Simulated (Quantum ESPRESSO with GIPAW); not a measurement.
# Al(OH)3: NMR parameters from first principles

Wanted: NMR shieldings for each site of Al(OH)3.

Program: Quantum ESPRESSO with GIPAW 8.0dev (patched build). Level of theory: DFT, PBEsol, plane-wave PAW (pslibrary 1.0.0 recipes), scalar-relativistic, GIPAW; a patched development version of the program. Results are calculated unless marked as measured.

**1. Set-up**

The structure is monoclinic, space group Cm (No. 8). The conventional cell has a = 5.047 Å, b = 9.032 Å, c = 4.785 Å, α = 90.00°, β = 90.59°, γ = 90.00°. Nearest to Al lie 6 O at 1.90 to 1.95 Å. Nearest to O lie 1 H at 0.98 Å and 2 Al at 1.92 Å. Nearest to O lie 1 H at 0.99 Å and 2 Al at 1.90 to 1.92 Å. Nearest to O lie 1 H at 0.99 Å and 2 Al at 1.94 Å. O has 2 H at 0.98 to 1.93 Å and 2 Al at 1.93 to 1.95 Å nearest. H has 1 O at 0.98 Å nearest. Farther neighbours and most contacts between anions are not listed.

The cell is a computed entry of the Materials Project; it need not be the form that is stable at ambient conditions.

This structure had its atoms relaxed beforehand (DFT, PBEsol, plane-wave PAW (pslibrary 1.0.0 recipes), Quantum ESPRESSO with GIPAW), starting from the database entry, since shieldings follow bond lengths closely.

**2. Ground state**

First the ground state. The response equations take the occupied wavefunctions as exact, so conv_thr is set much tighter than for an energy. No empty states are asked for: the response is solved without them. The mesh has a spacing of 0.36 Å⁻¹ at most. The PAW files were made with ld1.x from the pslibrary 1.0.0 recipes, with GIPAW reconstruction switched on.

File scf.in:

```
&control
  calculation = 'scf'
  prefix = 'x'
  outdir = './tmp/'
  pseudo_dir = './'
/
&system
  ibrav = 0
  nat = 14
  ntyp = 3
  ecutwfc = 55
  ecutrho = 330
  nbnd = 24
/
&electrons
  conv_thr = 1.0d-10
  mixing_beta = 0.7
  electron_maxstep = 100
/
ATOMIC_SPECIES
  Al 26.982 Al.pbesol-n-kjpaw_psl.1.0.0-gipaw.UPF
  O 15.999 O.pbesol-n-kjpaw_psl.1.0.0-gipaw.UPF
  H 1.008 H.pbesol-kjpaw_psl.1.0.0-gipaw.UPF
CELL_PARAMETERS angstrom
  2.52334800 -4.51584300 0.00000000
  2.52334800 4.51584300 0.00000000
  -0.04887200 0.00000000 4.78513300
ATOMIC_POSITIONS crystal
  Al 0.31748471 0.64569329 0.00281520
  Al 0.64569329 0.31748471 0.00281520
  O 0.61649660 0.61649660 0.21543995
  O 0.98128795 0.35839546 0.21592440
  O 0.35839546 0.98128795 0.21592440
  O 0.34112354 0.34112354 0.78761936
  O 0.98814282 0.59783425 0.77112685
  O 0.59783425 0.98814282 0.77112685
  H 0.80973880 0.80973880 0.24200125
  H 0.98350165 0.43073884 0.40881737
  H 0.43073884 0.98350165 0.40881737
  H 0.40297385 0.40297385 0.59245422
  H 0.02450552 0.79734972 0.72219430
  H 0.79734972 0.02450552 0.72219430
K_POINTS automatic
  4 4 4 0 0 0
```

Run with:

```console
$ mpirun -np 4 pw.x -nk 4 -in scf.in > scf.out
```

Output:

```text
using ibrav=0 with symmetry is DISCOURAGED, use correct ibrav instead

     bravais-lattice index     =            0
     lattice parameter (alat)  =       9.7756  a.u.
     unit-cell volume          =     735.9301 (a.u.)^3
     number of atoms/cell      =           14
     number of atomic types    =            3
     number of electrons       =        48.00
     number of Kohn-Sham states=           24
     kinetic-energy cutoff     =      55.0000  Ry
     charge density cutoff     =     330.0000  Ry
     scf convergence threshold =      1.0E-10
     mixing beta               =       0.7000
     number of iterations used =            8  plain     mixing
     Exchange-correlation= SLA-PW-PSX-PSC
                           (   1   4  10   8   0   0   0)
[...]
Al                3.00    26.98200     Al( 1.00)
     O                 6.00    15.99900     O ( 1.00)
     H                 1.00     1.00800     H ( 1.00)

      2 Sym. Ops. (no inversion) found
[...]
number of k points=    24
[...]
Dense  grid:    74561 G-vectors     FFT dimensions: (  60,  60,  54)

     Smooth grid:    40585 G-vectors     FFT dimensions: (  48,  48,  45)

     Check: negative core charge=   -0.000003

     Initial potential from superposition of free atoms

     starting charge      47.9956, renormalised to      48.0000
     Starting wfcs are   38 randomized atomic wfcs

     Self-consistent Calculation

     iteration #  1     ecut=    55.00 Ry     beta= 0.70
     Davidson diagonalization with overlap
     ethr =  1.00E-02,  avg # of iterations =  2.0

     total energy              =    -330.42486638 Ry
     estimated scf accuracy    <       2.37764359 Ry

     iteration #  2     ecut=    55.00 Ry     beta= 0.70
     Davidson diagonalization with overlap
     ethr =  4.95E-03,  avg # of iterations =  5.3

     total energy              =    -331.70565481 Ry
     estimated scf accuracy    <       0.37585707 Ry

     iteration #  3     ecut=    55.00 Ry     beta= 0.70
     Davidson diagonalization with overlap
     ethr =  7.83E-04,  avg # of iterations =  5.5

     total energy              =    -331.78037847 Ry
     estimated scf accuracy    <       0.33951965 Ry

[...]
total energy              =    -331.86566852 Ry
[...]
iteration # 28     ecut=    55.00 Ry     beta= 0.70
     Davidson diagonalization with overlap
     ethr =  1.51E-12,  avg # of iterations =  5.6

     total energy              =    -331.86566853 Ry
     estimated scf accuracy    <          1.0E-10 Ry

     iteration # 29     ecut=    55.00 Ry     beta= 0.70
     Davidson diagonalization with overlap
     ethr =  2.13E-13,  avg # of iterations =  4.2

     End of self-consistent calculation
     [one-electron energies left out]

!    total energy              =    -331.86566853 Ry
     total all-electron energy =     -1877.395325 Ry
     estimated scf accuracy    <          1.5E-11 Ry

     The total energy is the sum of the following terms:
     one-electron contribution =     -85.37854774 Ry
     hartree contribution      =      69.18579014 Ry
     xc contribution           =     -54.12849310 Ry
     ewald contribution        =    -139.14011819 Ry
     one-center paw contrib.   =    -122.40429964 Ry

     convergence has been achieved in  29 iterations
[...]
JOB DONE.
```

Elapsed: 2.2 min, on 4 MPI ranks of Arm Neoverse N1, shared host; peak memory 0.7 GiB.

It converged in 29 cycles to an estimated accuracy of 1e-11 Ry, on 24 irreducible k-points.

**3. Magnetic response**

A uniform field breaks periodicity, so gipaw.x applies it as a wave of small q and takes the limit. It solves for the first-order states, builds the induced current and gets the field at each nucleus by Biot–Savart; the PAW spheres add what the smooth waves miss near the nuclei. pawproj makes the reconstruction use the PAW data sets' own projectors.

File nmr.in:

```
&inputgipaw
  job = 'nmr'
  prefix = 'x'
  tmp_dir = './tmp/'
  restart_mode = 'from_scratch'
  verbosity = 'low'
  q_gipaw = 0.01
  spline_ps = .true.
  conv_threshold = 1.0d-11
  use_nmr_macroscopic_shape = .false.
  pawproj(1) = .true.
  pawproj(2) = .true.
  pawproj(3) = .true.
/
```

Run with:

```console
$ mpirun -np 4 gipaw.x -in nmr.in > nmr.out
```

Output:

```text
[banner, memory and clock lines left out]
[a note of our patched build left out]

     Parallelizing q-star over 1 images

     IMPORTANT: XC functional enforced from input :
     Exchange-correlation= PBESOL
                           (   1   4  10   8   0   0   0)
     Any further DFT definition will be discarded
     Please, verify this is what you really want

     Check: negative core charge=   -0.000003
[...]
projs nearly linearly dependent: l=0  n1,n2= 1, 2  s=  0.99970544
[...]
alpha_pv=     37.7645 eV

     spline_ps is .false., expect some extrapolation errors

     q-space interpolation up to    66.00 Rydberg

     GIPAW job: nmr
     NMR macroscopic correction: no
[...]
Computing the magnetic susceptibility     isolve=0    ethr=  0.1000E-10
     Starting from scratch
     k-point #    1 of    24      pool #  1    cpu time:       1.9
[...]
End of magnetic susceptibility calculation

     f-sum rule (1st term):
           -44.9581          0.0000          0.0043
             0.0000        -44.9440          0.0000
             0.0042         -0.0000        -44.9764

     f-sum rule (2nd term):
            -0.9862          0.0000         -0.0043
            -0.0000         -1.0001         -0.0000
            -0.0042         -0.0000         -0.9681

     f-sum rule (should be   -45.9397):
           -45.9443          0.0000         -0.0000
             0.0000        -45.9441          0.0000
            -0.0000         -0.0000        -45.9445

[... susceptibilities left out ...]
     Contributions to the NMR chemical shifts: -------------------------------

     Macroscopic shape contribution in ppm:                    0.00
             0.0000          0.0000          0.0000
             0.0000          0.0000          0.0000
             0.0000          0.0000          0.0000

     Core contribution in ppm:

     Atom  1  Al  pos: (  0.469802  0.286513  0.002604)  core sigma:         765.91
     Atom  2  Al  pos: (  0.469802 -0.286513  0.002604)  core sigma:         765.91
     Atom  3  O   pos: (  0.599407 -0.000000  0.199286)  core sigma:         270.50
     Atom  4  O   pos: (  0.651445 -0.543761  0.199734)  core sigma:         270.50
     Atom  5  O   pos: (  0.651445  0.543761  0.199734)  core sigma:         270.50
     Atom  6  O   pos: (  0.325352 -0.000000  0.728562)  core sigma:         270.50
     Atom  7  O   pos: (  0.766339 -0.340724  0.713306)  core sigma:         270.50
     Atom  8  O   pos: (  0.766339  0.340724  0.713306)  core sigma:         270.50
     Atom  9  H   pos: (  0.787679  0.000000  0.223855)  core sigma:           0.00
     Atom 10  H   pos: (  0.685990 -0.482540  0.378163)  core sigma:           0.00
     Atom 11  H   pos: (  0.685990  0.482540  0.378163)  core sigma:           0.00
     Atom 12  H   pos: (  0.387536  0.000000  0.548031)  core sigma:           0.00
     Atom 13  H   pos: (  0.394070  0.674663  0.668042)  core sigma:           0.00
     Atom 14  H   pos: (  0.394070 -0.674663  0.668042)  core sigma:           0.00

     Bare contribution in ppm:

     Atom  1  Al  pos: (  0.469802  0.286513  0.002604)  bare sigma:         -19.38
[...]
Atom  2  Al  pos: (  0.469802 -0.286513  0.002604)  bare sigma:         -19.38
[...]
Atom  3  O   pos: (  0.599407 -0.000000  0.199286)  bare sigma:          57.63
[...]
Atom  4  O   pos: (  0.651445 -0.543761  0.199734)  bare sigma:          57.07
[...]
Atom  5  O   pos: (  0.651445  0.543761  0.199734)  bare sigma:          57.07
[...]
Atom  6  O   pos: (  0.325352 -0.000000  0.728562)  bare sigma:          57.50
[...]
Atom  7  O   pos: (  0.766339 -0.340724  0.713306)  bare sigma:          55.74
[...]
Atom  8  O   pos: (  0.766339  0.340724  0.713306)  bare sigma:          55.74
[...]
Atom  9  H   pos: (  0.787679  0.000000  0.223855)  bare sigma:          17.06
[...]
Atom 10  H   pos: (  0.685990 -0.482540  0.378163)  bare sigma:          15.44
[...]
Atom 11  H   pos: (  0.685990  0.482540  0.378163)  bare sigma:          15.44
[...]
Atom 12  H   pos: (  0.387536  0.000000  0.548031)  bare sigma:          16.22
[...]
Atom 13  H   pos: (  0.394070  0.674663  0.668042)  bare sigma:          18.06
[...]
Atom 14  H   pos: (  0.394070 -0.674663  0.668042)  bare sigma:          18.06
[...]
Diamagnetic contribution in ppm:

     Atom  1  Al  pos: (  0.469802  0.286513  0.002604)  dia sigma:           2.11
[...]
Atom  2  Al  pos: (  0.469802 -0.286513  0.002604)  dia sigma:           2.11
[...]
Atom  3  O   pos: (  0.599407 -0.000000  0.199286)  dia sigma:          18.09
[...]
Atom  4  O   pos: (  0.651445 -0.543761  0.199734)  dia sigma:          18.11
[...]
Atom  5  O   pos: (  0.651445  0.543761  0.199734)  dia sigma:          18.11
[...]
Atom  6  O   pos: (  0.325352 -0.000000  0.728562)  dia sigma:          18.04
[...]
Atom  4  O   pos: (  0.651445 -0.543761  0.199734)  para_oo sigma:          -0.57
[...]
Atom  5  O   pos: (  0.651445  0.543761  0.199734)  para_oo sigma:          -0.57
[...]
Atom  6  O   pos: (  0.325352 -0.000000  0.728562)  para_oo sigma:          -0.55
[...]
Atom  7  O   pos: (  0.766339 -0.340724  0.713306)  para_oo sigma:          -0.52
[...]
Atom  8  O   pos: (  0.766339  0.340724  0.713306)  para_oo sigma:          -0.52
[...]
Atom  9  H   pos: (  0.787679  0.000000  0.223855)  para_oo sigma:           0.00
[...]
Atom 10  H   pos: (  0.685990 -0.482540  0.378163)  para_oo sigma:           0.00
[...]
Atom 11  H   pos: (  0.685990  0.482540  0.378163)  para_oo sigma:           0.00
[...]
Atom 12  H   pos: (  0.387536  0.000000  0.548031)  para_oo sigma:           0.00
[...]
Atom 13  H   pos: (  0.394070  0.674663  0.668042)  para_oo sigma:           0.00
[...]
Atom 14  H   pos: (  0.394070 -0.674663  0.668042)  para_oo sigma:           0.00
[...]
Paramagnetic US L_R Q_R contribution in ppm:

     Atom  1  Al  pos: (  0.469802  0.286513  0.002604)  para_lq sigma:           0.26
[...]
Atom  2  Al  pos: (  0.469802 -0.286513  0.002604)  para_lq sigma:           0.26
[...]
Atom  3  O   pos: (  0.599407 -0.000000  0.199286)  para_lq sigma:        -205.12
[...]
Atom  4  O   pos: (  0.651445 -0.543761  0.199734)  para_lq sigma:        -204.53
[...]
Atom  5  O   pos: (  0.651445  0.543761  0.199734)  para_lq sigma:        -204.53
[...]
Atom  6  O   pos: (  0.325352 -0.000000  0.728562)  para_lq sigma:        -205.06
[...]
Atom  7  O   pos: (  0.766339 -0.340724  0.713306)  para_lq sigma:        -206.02
[...]
Atom  8  O   pos: (  0.766339  0.340724  0.713306)  para_lq sigma:        -206.02
[...]
Atom  9  H   pos: (  0.787679  0.000000  0.223855)  para_lq sigma:           0.00
[...]
Atom 10  H   pos: (  0.685990 -0.482540  0.378163)  para_lq sigma:           0.00
[...]
Atom 11  H   pos: (  0.685990  0.482540  0.378163)  para_lq sigma:           0.00
[...]
Atom 12  H   pos: (  0.387536  0.000000  0.548031)  para_lq sigma:           0.00
[...]
Atom 13  H   pos: (  0.394070  0.674663  0.668042)  para_lq sigma:           0.00
[...]
Atom 14  H   pos: (  0.394070 -0.674663  0.668042)  para_lq sigma:           0.00
[...]
Total NMR chemical shifts in ppm: ---------------------------------------
     (adopting the Simpson convention for anisotropy and asymmetry)-----------

     Atom  1  Al  pos: (  0.469802  0.286513  0.002604)  Total sigma:         531.13
           532.8457         -1.6765          0.2205
            -3.8909        535.1368          3.0261
            -0.5599          5.1886        525.4065

     Al      1    anisotropy:    -10.95    eta:    0.8902
[...]
Atom  2  Al  pos: (  0.469802 -0.286513  0.002604)  Total sigma:         531.13
[... its tensor is left out ...]
     Atom  3  O   pos: (  0.599407 -0.000000  0.199286)  Total sigma:         207.48
           194.8579         -0.0000          9.1326
             0.0000        221.6822         -0.0000
            20.8320          0.0000        205.9044

     O       3    anisotropy:    -34.60    eta:    0.2312
[...]
Atom  4  O   pos: (  0.651445 -0.543761  0.199734)  Total sigma:         204.94
           209.8787         -8.8840         -8.7071
            -7.7727        193.8862        -13.4252
            -3.0448         -6.4354        211.0526

     O       4    anisotropy:    -29.53    eta:    0.1957
[...]
Atom  5  O   pos: (  0.651445  0.543761  0.199734)  Total sigma:         204.94
[... its tensor is left out ...]
     Atom  6  O   pos: (  0.325352 -0.000000  0.728562)  Total sigma:         207.35
           196.8853          0.0000         19.9810
            -0.0000        218.9788          0.0000
            10.2743          0.0000        206.1973

     O       6    anisotropy:    -32.46    eta:    0.0744
[...]
Atom  7  O   pos: (  0.766339 -0.340724  0.713306)  Total sigma:         201.33
           205.1679         -6.0962         -6.3473
           -10.8438        198.2625         -2.5801
           -12.6498        -11.3380        200.5671

     O       7    anisotropy:    -25.12    eta:    0.4220
[...]
Atom  8  O   pos: (  0.766339  0.340724  0.713306)  Total sigma:         201.33
[... its tensor is left out ...]
     Atom  9  H   pos: (  0.787679  0.000000  0.223855)  Total sigma:          18.04
            27.4188          0.0000          2.7729
             0.0000         14.4192          0.0000
             2.8111          0.0000         12.2804

     H       9    anisotropy:     14.82    eta:    0.2670
[...]
Atom 10  H   pos: (  0.685990 -0.482540  0.378163)  Total sigma:          16.39
             9.9646          0.3780          3.0915
             0.6421         10.0879          5.3952
             3.3813          5.8873         29.1304

     H      10    anisotropy:     22.17    eta:    0.0791
[...]
Atom 11  H   pos: (  0.685990  0.482540  0.378163)  Total sigma:          16.39
[... its tensor is left out ...]
     Atom 12  H   pos: (  0.387536  0.000000  0.548031)  Total sigma:          17.19
            11.5197         -0.0000         -5.1496
             0.0000         11.6159         -0.0000
            -5.4258          0.0000         28.4376

     H      12    anisotropy:     19.14    eta:    0.1264
[...]
Atom 13  H   pos: (  0.394070  0.674663  0.668042)  Total sigma:          19.07
            21.0499          6.2647         -2.4189
             6.4148         21.5690         -2.9740
            -2.3413         -3.0969         14.5794

     H      13    anisotropy:     14.45    eta:    0.1671
[...]
Atom 14  H   pos: (  0.394070 -0.674663  0.668042)  Total sigma:          19.07
[... its tensor is left out ...]
```

Run time: 14 min. Hardware: 4 MPI ranks; peak memory 0.43 GiB; 54 min of CPU time.

[end of part 1 of 2]

[Banner, clock, file and message-heading lines were taken out of the pw.x and gipaw.x logs.]

[Logs are printed without paths, hosts, clocks, repeated set-up lines and the standing remarks that a program may print on its own settings, such as how far it seeks lower states.]

[Hosts, paths, dates, database ids (printed as entryN), source tags and the programs' standing remarks are cut or masked in the printed files.]

[Where no reference line passes its bar on scatter, no shift is given, so a measured shift of this compound may stand uncompared.]
